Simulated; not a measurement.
## V_N-Be_Ga in GaN (F-43m), charge +2

Wanted: the geometry of V_N-Be_Ga at charge +2 in GaN (F-43m), and the states that it brings. We take a cell of 54 host atoms with 1 site emptied and Be put on another atom's site.

Method: plane-wave PAW DFT, r2SCAN; relaxation and single points of a defect supercell at fixed charge in a uniform background.

**1. Set-up**

The cell holds 53 atoms: 26 Ga, 26 N and 1 Be. Its edges and angles: a = 9.542 Å, b = 9.542 Å, c = 9.542 Å, α = 60.0°, β = 60.0°, γ = 60.0°. It derives from GaN (space group F-43m). Nearest the centre at fractional (0.375, 0.542, 0.375): Be32 at 0.97 Å, N16 at 2.45 Å, N31 at 2.45 Å, Ga44 at 2.45 Å, N33 at 2.45 Å, Ga28 at 2.45 Å, Ga27 at 2.45 Å, N26 at 3.33 Å. The cell carries charge +2.

Coordinates:

```xyz
53
Lattice="0.0000 6.7473 6.7473 6.7473 0.0000 6.7473 6.7473 6.7473 0.0000" Properties=species:S:1:pos:R:3 pbc="T T T"
Ga    0.0000    0.0000    0.0000
N     1.1245    1.1245    1.1245
Ga    2.2491    2.2491    0.0000
N     3.3736    3.3736    1.1245
Ga    4.4982    4.4982    0.0000
N     5.6227    5.6227    1.1245
Ga    2.2491    0.0000    2.2491
N     3.3736    1.1245    3.3736
Ga    4.4982    2.2491    2.2491
N     5.6227    3.3736    3.3736
Ga    6.7473    4.4982    2.2491
N     7.8718    5.6227    3.3736
Ga    4.4982    0.0000    4.4982
N     5.6227    1.1245    5.6227
Ga    6.7473    2.2491    4.4982
N     7.8718    3.3736    5.6227
Ga    8.9964    4.4982    4.4982
N    10.1209    5.6227    5.6227
Ga    0.0000    2.2491    2.2491
N     1.1245    3.3736    3.3736
Ga    2.2491    4.4982    2.2491
N     3.3736    5.6227    3.3736
Ga    4.4982    6.7473    2.2491
N     5.6227    7.8718    3.3736
Ga    2.2491    2.2491    4.4982
N     3.3736    3.3736    5.6227
Ga    4.4982    4.4982    4.4982
Ga    6.7473    6.7473    4.4982
N     7.8718    7.8718    5.6227
Ga    4.4982    2.2491    6.7473
N     5.6227    3.3736    7.8718
Be    6.7473    4.4982    6.7473
N     7.8718    5.6227    7.8718
Ga    8.9964    6.7473    6.7473
N    10.1209    7.8718    7.8718
Ga    0.0000    4.4982    4.4982
N     1.1245    5.6227    5.6227
Ga    2.2491    6.7473    4.4982
N     3.3736    7.8718    5.6227
Ga    4.4982    8.9964    4.4982
N     5.6227   10.1209    5.6227
Ga    2.2491    4.4982    6.7473
N     3.3736    5.6227    7.8718
Ga    4.4982    6.7473    6.7473
N     5.6227    7.8718    7.8718
Ga    6.7473    8.9964    6.7473
N     7.8718   10.1209    7.8718
Ga    4.4982    4.4982    8.9964
N     5.6227    5.6227   10.1209
Ga    6.7473    6.7473    8.9964
N     7.8718    7.8718   10.1209
Ga    8.9964    8.9964    8.9964
N    10.1209   10.1209   10.1209
```

The host's dielectric constants go in as inputs: 6.00 for the electrons alone, 10.56 with the ions, computed on the host (DFPT, PBEsol, on the r2SCAN cell), and a cell off the functional's own equilibrium shifts the ionic part.

The cell's shortest repeat is 9.5 Å.

**2. Relaxation, r2SCAN**

Random displacements of about 0.05 Å break the site symmetry at the start, so that the relaxation can reach a distorted minimum if there is one. Forces are taken on a 2×2×2 shifted mesh. The cell holds 2 electrons fewer than the neutral one, with a uniform background that keeps it neutral on the whole.

qp2.relax/input.yaml reads:

```yaml
crystal:
  lattice:
    - [0.0, 2.24909694, 2.24909694]
    - [2.24909694, 0.0, 2.24909694]
    - [2.24909694, 2.24909694, 0.0]
  atoms:
    - { symbol: Ga, position: [0.0, 0.0, 0.0] }
    - { symbol: "N", position: [0.25, 0.25, 0.25] }
  supercell: [3, 3, 3]
  defects: [{ vacancy: 27 }, { substitution: { at: 32, symbol: Be } }]
total_charge: 2
basis:
  ecutwfc: 500
  xc_grid: 2
hamiltonian:
  xc: r2scan
  pseudopotentials: { kind: paw, paw: { folder: soft_1 } }
kpoints:
  mp_grid: { grid: [2, 2, 2], shift: [0.5, 0.5, 0.5] }
scf:
  occupations: { method: fixed }
  max_iter: 80
output:
  forces: true
  charged_corrections:
    epsilon: 6.0
    static_epsilon: 10.56
    defect_position: [0.375, 0.541667, 0.375]
relax:
  f_tol: 0.02
  max_steps: 80
  random_displacement: { amplitude: 0.05, seed: 8911 }
checkpoint:
  write: "../qp2.relax.run"
  compress: false
  write_wavefunctions: true
  write_every: 100000
```

Run with:

```
$ dft run input.yaml --threads 8 --pin off --max-ram 15073MiB --backend cpu --events-out ev --progress --plain --runs-dir out
```

Numbers of over 12 decimals in the logs are rounded to 6 here.

Log:

```text
[... repeated set-up lines and file paths are left out, and long positions are rounded to six places ...]
Engine: dft, aarch64-unknown-linux-gnu
Pseudopotentials: kind: paw
Pseudopotential: Ga, paw, valence charge 13, recommended cutoff 500 eV (meta_gga), soft_1/Ga.paw
Pseudopotential: N, paw, valence charge 5, recommended cutoff 500 eV (meta_gga), soft_1/N.paw
Pseudopotential: Be, paw, valence charge 2, recommended cutoff 500 eV (meta_gga), soft_1/Be.paw
Functional definition: r2SCAN
  parameter k0 = 0.174
  parameter k1 = 0.065
  parameter a1 = 4.9479
  exchange = r2scan_x(k0 = k0, k1 = k1, a1 = a1)
  correlation = r2scan_c
Crystal: 53 atoms, lattice volume = 614.353 Å³
Basis set: ecut = 500 eV, 15593 PW (Γ), exchange–correlation on 144×144×144 points (8 copies of the dense FFT grid, shifted against one another)
Bands: 287, of which v1, the nominal top of the filled ones, is band 234 counted from 1 (233 counted from 0)
Symmetry: 1 space group operations
k-points: 4 of 8 (time reversal used)
Non-local potential: Ga, projectors of the file, l = 0: 2, l = 1: 2, l = 2: 3, l = 3: 1
Non-local potential: N, projectors of the file, l = 0: 2, l = 1: 2, l = 2: 1
Non-local potential: Be, projectors of the file, l = 0: 2, l = 1: 2, l = 2: 1
PAW form: soft (Blöchl's): semilocal exchange-correlation on the pseudo side does not see the compensation charge
PAW frozen core: Ga, regenerated for the run's functional (the file was generated under x = pbe(κ = 0.804, μ = 0.219515), c = pbe(β = 0.066725))
PAW frozen core: N, regenerated for the run's functional (the file was generated under x = pbe(κ = 0.804, μ = 0.219515), c = pbe(β = 0.066725))
PAW frozen core: Be, regenerated for the run's functional (the file was generated under x = pbe(κ = 0.804, μ = 0.219515), c = pbe(β = 0.066725))
PAW one-centre angular grid: Ga, 590 points (default); XC on 160 Gauss nodes
PAW one-centre angular grid: N, 302 points (default); XC on 160 Gauss nodes
PAW one-centre angular grid: Be, 302 points (default); XC on 224 Gauss nodes
Initial density: superposition of atomic densities (chi_scale 0.1, normalization cell, long waves kept (reshape's long-wave potential 0.20 eV rms))
Initial wavefunctions: pseudopotential atomic-orbital guess
Functional: x = r2scan, c = r2scan; τ floored in thin density (d = 2e-4 eV/Å³)
SCF iter   1: F=—  HF=-108711.396393 eV  |F-HF|=—  |Δ(HF+E_count)|=         —  Δρ=1.27e-1  dr2=8.00e1  dr2_τ=7.26e0  ethr=3.10e-3  ⟨swp⟩=4.0  Hψ=3011  notcnv=0  defer=197
preconditioner: auto → Resta (q_TF=auto, 2.607 Å⁻¹)  ε∞=4.3  [insulator: Δε(μ)=0.584 eV  Ē_g=17.977 eV  n_scr=168 (ndim 8)  ℏωp=32.4 eV  f_vac=0.000  ε∞_Penn≈4.3]
SCF iter   2: F=—  HF=-108693.587042 eV  |F-HF|=—  |Δ(HF+E_count)|=    1.78e1  Δρ=5.38e-2  dr2=1.04e1  dr2_τ=1.28e0  ethr=3.10e-3  ⟨swp⟩=3.0  Hψ=2205  notcnv=0  defer=204
SCF iter   3: F=—  HF=-108693.987375 eV  |F-HF|=—  |Δ(HF+E_count)|=   4.00e-1  Δρ=2.44e-2  dr2=3.73e0  dr2_τ=2.22e-1  ethr=2.23e-3  ⟨swp⟩=2.0  Hψ=1207  notcnv=0  defer=199
SCF iter   4: F=—  HF=-108693.738169 eV  |F-HF|=—  |Δ(HF+E_count)|=   2.49e-1  Δρ=1.12e-2  dr2=1.41e0  dr2_τ=1.18e-1  ethr=7.97e-4  ⟨swp⟩=2.0  Hψ=1584  notcnv=0  defer=204
SCF iter   5: F=—  HF=-108693.612075 eV  |F-HF|=—  |Δ(HF+E_count)|=   1.26e-1  Δρ=4.48e-3  dr2=1.08e-1  dr2_τ=4.79e-3  ethr=3.02e-4  ⟨swp⟩=2.0  Hψ=1224  notcnv=0  defer=204
SCF iter   6: F=—  HF=-108693.648336 eV  |F-HF|=—  |Δ(HF+E_count)|=   3.63e-2  Δρ=3.04e-3  dr2=7.29e-2  dr2_τ=6.64e-3  ethr=2.30e-5  ⟨swp⟩=3.0  Hψ=1853  notcnv=0  defer=204
SCF iter   7: F=—  HF=-108693.640643 eV  |F-HF|=—  |Δ(HF+E_count)|=   7.69e-3  Δρ=8.39e-4  dr2=8.63e-3  dr2_τ=2.92e-4  ethr=1.56e-5  ⟨swp⟩=2.0  Hψ=1821  notcnv=0  defer=204
SCF iter   8: F=—  HF=-108693.639910 eV  |F-HF|=—  |Δ(HF+E_count)|=   7.33e-4  Δρ=3.96e-4  dr2=1.48e-3  dr2_τ=8.54e-5  ethr=1.84e-6  ⟨swp⟩=2.0  Hψ=1210  notcnv=0  defer=204
SCF iter   9: F=—  HF=-108693.639915 eV  |F-HF|=—  |Δ(HF+E_count)|=   5.37e-6  Δρ=1.63e-4  dr2=1.81e-4  dr2_τ=1.76e-5  ethr=3.17e-7  ⟨swp⟩=2.0  Hψ=1797  notcnv=0  defer=204
SCF iter  10: F=—  HF=-108693.639946 eV  |F-HF|=—  |Δ(HF+E_count)|=   3.07e-5  Δρ=6.08e-5  dr2=2.21e-5  dr2_τ=2.17e-6  ethr=3.87e-8  ⟨swp⟩=2.0  Hψ=1797  notcnv=0  defer=204
SCF iter  11: F=—  HF=-108693.639951 eV  |F-HF|=—  |Δ(HF+E_count)|=   5.05e-6  Δρ=3.64e-5  dr2=1.10e-5  dr2_τ=1.18e-6  ethr=2.14e-9  ⟨swp⟩=3.0  Hψ=3036  notcnv=0
SCF iter  12: F=-108693.639949 eV  HF=-108693.639950 eV  |F-HF|=3.30e-7  |Δ(HF+E_count)|=   1.17e-6  Δρ=1.17e-5  dr2=8.74e-7  dr2_τ=9.71e-8  ethr=2.14e-9  ⟨swp⟩=3.0  Hψ=3034  notcnv=0
SCF 1 converged in 12 iterations: F = -108693.639949 eV  dr2 = 8.74e-7
  greatest PAW one-centre occupation: 0.994 electrons in one spin orbital (limit 2), on the Ga atom at site 49 (counted from 0), in its partial waves of l = 2
relax step   1: F+E_penalty+E_count = -108693.63994930 eV  Δ(F+E_penalty+E_count) = +0.000e0 eV  max|allowed force component| = 2.158e0 eV/Å  Δτ_max = 0.0000 Å  (12 SCF iters, dr2 threshold 1.00e-5 eV, accepted)
[... the SCF cycles and remarks between the steps are left out from here to the last step ...]
relax step   2: F+E_penalty+E_count = -108695.62326585 eV  Δ(F+E_penalty+E_count) = -1.983e0 eV  max|allowed force component| = 1.426e0 eV/Å  Δτ_max = 0.1981 Å  (7 SCF iters, dr2 threshold 1.00e-4 eV, accepted)
relax step   3: F+E_penalty+E_count = -108697.38365139 eV  Δ(F+E_penalty+E_count) = -1.760e0 eV  max|allowed force component| = 9.995e-1 eV/Å  Δτ_max = 0.1951 Å  (7 SCF iters, dr2 threshold 1.00e-4 eV, accepted)
relax step   4: F+E_penalty+E_count = -108697.75924662 eV  Δ(F+E_penalty+E_count) = -3.756e-1 eV  max|allowed force component| = 6.821e-1 eV/Å  Δτ_max = 0.1780 Å  (6 SCF iters, dr2 threshold 1.00e-4 eV, accepted)
relax step   5: F+E_penalty+E_count = -108697.85574923 eV  Δ(F+E_penalty+E_count) = -9.650e-2 eV  max|allowed force component| = 4.316e-1 eV/Å  Δτ_max = 0.1048 Å  (6 SCF iters, dr2 threshold 1.00e-4 eV, accepted)
relax step   6: F+E_penalty+E_count = -108697.89284988 eV  Δ(F+E_penalty+E_count) = -3.710e-2 eV  max|allowed force component| = 6.048e-2 eV/Å  Δτ_max = 0.0229 Å  (5 SCF iters, dr2 threshold 7.46e-5 eV, accepted)
SCF iter   1: F=—  HF=-108697.893393 eV  |F-HF|=—  |Δ(HF+E_count)|=         —  Δρ=7.90e-4  dr2=1.40e-3  dr2_τ=2.21e-3  ethr=4.81e-6  ⟨swp⟩=4.2  Hψ=2581  notcnv=0  defer=204
SCF iter   2: F=—  HF=-108697.894060 eV  |F-HF|=—  |Δ(HF+E_count)|=   6.67e-4  Δρ=3.95e-4  dr2=3.07e-4  dr2_τ=4.58e-6  ethr=3.00e-7  ⟨swp⟩=2.0  Hψ=2191  notcnv=0  defer=204
SCF iter   3: F=—  HF=-108697.894056 eV  |F-HF|=—  |Δ(HF+E_count)|=   4.09e-6  Δρ=5.52e-5  dr2=1.92e-5  dr2_τ=2.31e-6  ethr=6.56e-8  ⟨swp⟩=2.0  Hψ=1859  notcnv=0  defer=186
SCF iter   4: F=—  HF=-108697.894017 eV  |F-HF|=—  |Δ(HF+E_count)|=   3.85e-5  Δρ=2.86e-5  dr2=4.63e-6  dr2_τ=8.45e-7  ethr=4.11e-9  ⟨swp⟩=2.0  Hψ=1898  notcnv=0  defer=186
SCF iter   5: F=—  HF=-108697.894018 eV  |F-HF|=—  |Δ(HF+E_count)|=   3.72e-7  Δρ=1.02e-5  dr2=7.47e-7  dr2_τ=1.84e-8  ethr=9.89e-10  ⟨swp⟩=2.0  Hψ=1896  notcnv=0  defer=186
SCF iter   6: F=—  HF=-108697.894018 eV  |F-HF|=—  |Δ(HF+E_count)|=   1.10e-7  Δρ=4.10e-6  dr2=1.13e-7  dr2_τ=5.47e-9  ethr=1.60e-10  ⟨swp⟩=2.0  Hψ=1862  notcnv=0  defer=186
SCF iter   7: F=-108697.894018 eV  HF=-108697.894018 eV  |F-HF|=4.51e-9  |Δ(HF+E_count)|=   1.68e-8  Δρ=1.90e-6  dr2=2.27e-8  dr2_τ=1.21e-9  ethr=2.14e-11  ⟨swp⟩=4.0  Hψ=3465  notcnv=0
SCF 7 converged in 7 iterations: F = -108697.894018 eV  dr2 = 2.27e-8
relax step   7: F+E_penalty+E_count = -108697.89401782 eV  Δ(F+E_penalty+E_count) = -1.168e-3 eV  max|allowed force component| = 1.336e-2 eV/Å  Δτ_max = 0.0069 Å  (7 SCF iters, accepted)
NSCF: frozen V_eff on 4 k-points
the band table was solved once a step of the walk had ended and its energy, with any forces and stress, was formed, with the checks that follow a solve (4524 applications of the Hamiltonian). They found nothing against the state; [...]
iter 1 solved again at ethr=4.85e-12 eV; its pass at ethr=3.10e-3 eV (dr2=2.27e-8 eV) is discarded
SCF iter   1: F=—  HF=-108697.894018 eV  |F-HF|=—  |Δ(HF+E_count)|=         —  Δρ=1.90e-6  dr2=2.27e-8  dr2_τ=1.21e-9  ethr=4.85e-12  ⟨swp⟩=1.0  Hψ=3200  notcnv=0
SCF iter   2: F=-108697.894018 eV  HF=-108697.894018 eV  |F-HF|=1.44e-9  |Δ(HF+E_count)|=   1.05e-9  Δρ=1.00e-6  dr2=6.67e-9  dr2_τ=2.88e-10  ethr=4.85e-12  ⟨swp⟩=3.0  Hψ=3035  notcnv=0
SCF 8 converged in 2 iterations: F = -108697.894018 eV  dr2 = 6.67e-9
NSCF: frozen V_eff on 4 k-points
the band table was solved once a step of the walk had ended and its energy, with any forces and stress, was formed, with the checks that follow a solve (3468 applications of the Hamiltonian). They found nothing against the state; [...]
SCF converged after 2 iterations
Free energy (F): -108697.894018 eV
Harris-Foulkes:  -108697.894018 eV  (|F-HF|=1.44e-9)
Internal energy: -108697.894018 eV  (E = F + TS)
E sigma→0 (E₀):  -108697.894018 eV
Fermi energy:    8.975754 eV
--- Per-component energies (eV) ---
  E_band       = -573.990607
  E_kinetic    = 6240.123533
  E_local      = -39291.351779  (includes V_loc(G=0)·N_el)
  E_nonlocal   = -1382.667778
  E_hartree    = 24516.333087
  E_xc         = -3010.133744
  E_vxc        = -3632.721801  (∫ρ·V_xc dr)
  E_paw        = -55726.110456  (= ΣΔE_a)
  E_vpaw       = -11738.352550  (= ΣTr[D̂ρ^β])
  E_aug_tail   = 0.000535  (compensation charges beyond the density's cutoff)
  E_vtau       = 198.313270  (kinetic-family band-sum trace: ∫τ·v_τ [+ j·A + Jᵃ·Aᵃ] dr)
  E_ewald      = -40026.327006
  E_core_change = -17.760411  (= ΣΔE_core)
  E_smearing   = -0.000000  (= −TS)
  E_closure    = -0.000000  (closes the sum)
  E_deformation_potential = 35.282552  (in the stress; not in F)
  Σ components = -108697.894018   (vs F -108697.894018, Δ=0.00e0)
--- Forces (eV/Å), atoms counted from 1 ---
  atom   1  Ga     0.00063402     0.00115234     0.00002041
  atom   2  N     -0.00236720     0.00162177    -0.00080328
  [... 7 atoms left out ...]
  atom  10  N     -0.00040204     0.00239169     0.00014145
  [... 5 atoms left out ...]
  atom  16  N      0.00005080     0.00472145    -0.00972196
  [... 9 atoms left out ...]
  atom  26  N      0.00002978     0.00251641     0.00110768
  atom  27  Ga    -0.00259445    -0.01091457    -0.00416640
  atom  28  Ga     0.01004064     0.00259053    -0.00277003
  [... 2 atoms left out ...]
  atom  31  N     -0.00954527     0.00258986    -0.00274131
  atom  32  Be     0.00542910    -0.01053073     0.01002784
  atom  33  N      0.00003964     0.01036538    -0.00453667
  [... 10 atoms left out ...]
  atom  44  Ga    -0.00311857     0.00271020     0.00959125
  [... 3 atoms left out ...]
  atom  48  Ga     0.00171014     0.00135411     0.00584864
  [... 5 atoms left out ...]
  max |Σ_I F_I| component: 3.47e-3 eV/Å
--- Charged-cell corrections in eV (Makov–Payne, q = +2.000 e, ε = 10.560) ---
  F (periodic)     = -108697.894018  (uncorrected; the corrections below are reported, never added to it)
  E_corr1          = +0.926584  (monopole, q²α_M/2εL)
  F Makov-Payne    = -108696.967434  (F + E_corr1; no measured alignment; for a localised charge, not one spread in a band: unchecked)
  no potential alignment in this run, which stands beside a crystal: run the host's input off dft write-host-input, and read the two finished runs by dft place-levels (neither reads a slab, a wire or a sheet, whose cell leaves a vacuum)
--- Band table (eV) ---
  k-point 0: bands = ["-7.7064", "-7.3512", "-7.2726", "-7.1684", [... 279 left out ...] "18.4527", "18.4619", "18.6008", "18.7513"]
  k-point 1: bands = ["-7.5619", "-7.4335", "-7.3598", "-7.1693", [... 279 left out ...] "18.1418", "18.2951", "18.4910", "18.7790"]
  [... further k-points left out ...]
--- Relaxed structure (7 steps of the walk, 7 accepted, 0 SCFs on fresh bases) ---
  F+E_penalty+E_count = -108697.89401782 eV   max|allowed force component| = 1.336e-2 eV/Å
  atoms:
    - { symbol: Ga, position: [-2.7496015592628245e-5, 0.000319, -0.000422] }
    - { symbol: N, position: [0.082695, 0.086067, 0.082296] }
    [... 7 atoms left out ...]
    - { symbol: N, position: [0.083291, 0.418897, 0.417698] }
    [... 5 atoms left out ...]
    - { symbol: N, position: [0.101312, 0.745718, 0.410025] }
    [... 9 atoms left out ...]
    - { symbol: N, position: [0.418086, 0.418900, 0.082897] }
    - { symbol: Ga, position: [0.318955, 0.316291, 0.318555] }
    - { symbol: Ga, position: [0.318942, 0.316267, 0.713305] }
    [... 2 atoms left out ...]
    - { symbol: N, position: [0.410426, 0.745709, 0.100951] }
    - { symbol: Be, position: [0.314370, 0.724573, 0.314054] }
    - { symbol: N, position: [0.410390, 0.745759, 0.409974] }
    [... 10 atoms left out ...]
    - { symbol: Ga, position: [0.713703, 0.316264, 0.318552] }
    [... 3 atoms left out ...]
    - { symbol: Ga, position: [0.661004, 0.671399, 0.003642] }
    [... 5 atoms left out ...]
```

The job ended after 3.2 min (8 threads of Arm Neoverse V2, shared host; peak memory 5.2 GiB).

The steps of the relaxation:

```csv
step,energy less that of the first step (eV),largest force component (eV/Å)
1,0.0000,2.1583
2,-1.9833,1.4264
3,-3.7437,0.9995
4,-4.1193,0.6821
5,-4.2158,0.4316
6,-4.2529,0.0605
7,-4.2541,0.0134
```

The atoms that moved most (Å, from the sites as typed, ahead of the random displacement, the mean shift of all atoms taken out):

```csv
atom,dx,dy,dz,length
Be32,0.259,-0.260,0.259,0.449
Ga44,-0.216,0.216,0.198,0.364
Ga28,0.198,0.216,-0.216,0.364
Ga27,-0.216,-0.198,-0.216,0.364
N31,0.089,0.075,-0.075,0.138
N33,-0.075,-0.089,-0.075,0.138
N16,-0.075,0.075,0.089,0.138
Ga19,0.008,0.042,-0.042,0.060
```

The largest force component ends at 0.0134 eV/Å, within the tolerance of 0.02 eV/Å. The energy fell by 4.25 eV, counted from the randomly displaced start.

The atoms nearest to the centre after the run:

```csv
atom,distance (Å)
Be32,1.425
N16,2.327
N31,2.329
N33,2.332
Ga27,2.792
Ga28,2.795
Ga44,2.798
Ga15,3.290
Ga30,3.292
Ga17,3.292
Ga48,3.295
Ga34,3.295
Ga50,3.297
N10,3.307
N26,3.309
N12,3.309
```

(Continued in part 2 of 2.)

[Logs are printed without paths, hosts, clocks, repeated set-up lines and the standing remarks that a program may print on its own settings, such as how far it seeks lower states.]

[Hosts, paths, dates, database ids (printed as entryN), source tags and the programs' standing remarks are cut or masked in the printed files.]

[A defect's name tells the site on which it was built; relaxed atoms can leave that site.]

[For some hosts the program warned that the k-mesh of the response run may be too coarse for force constants and the static dielectric constant; such warnings are not shown here.]
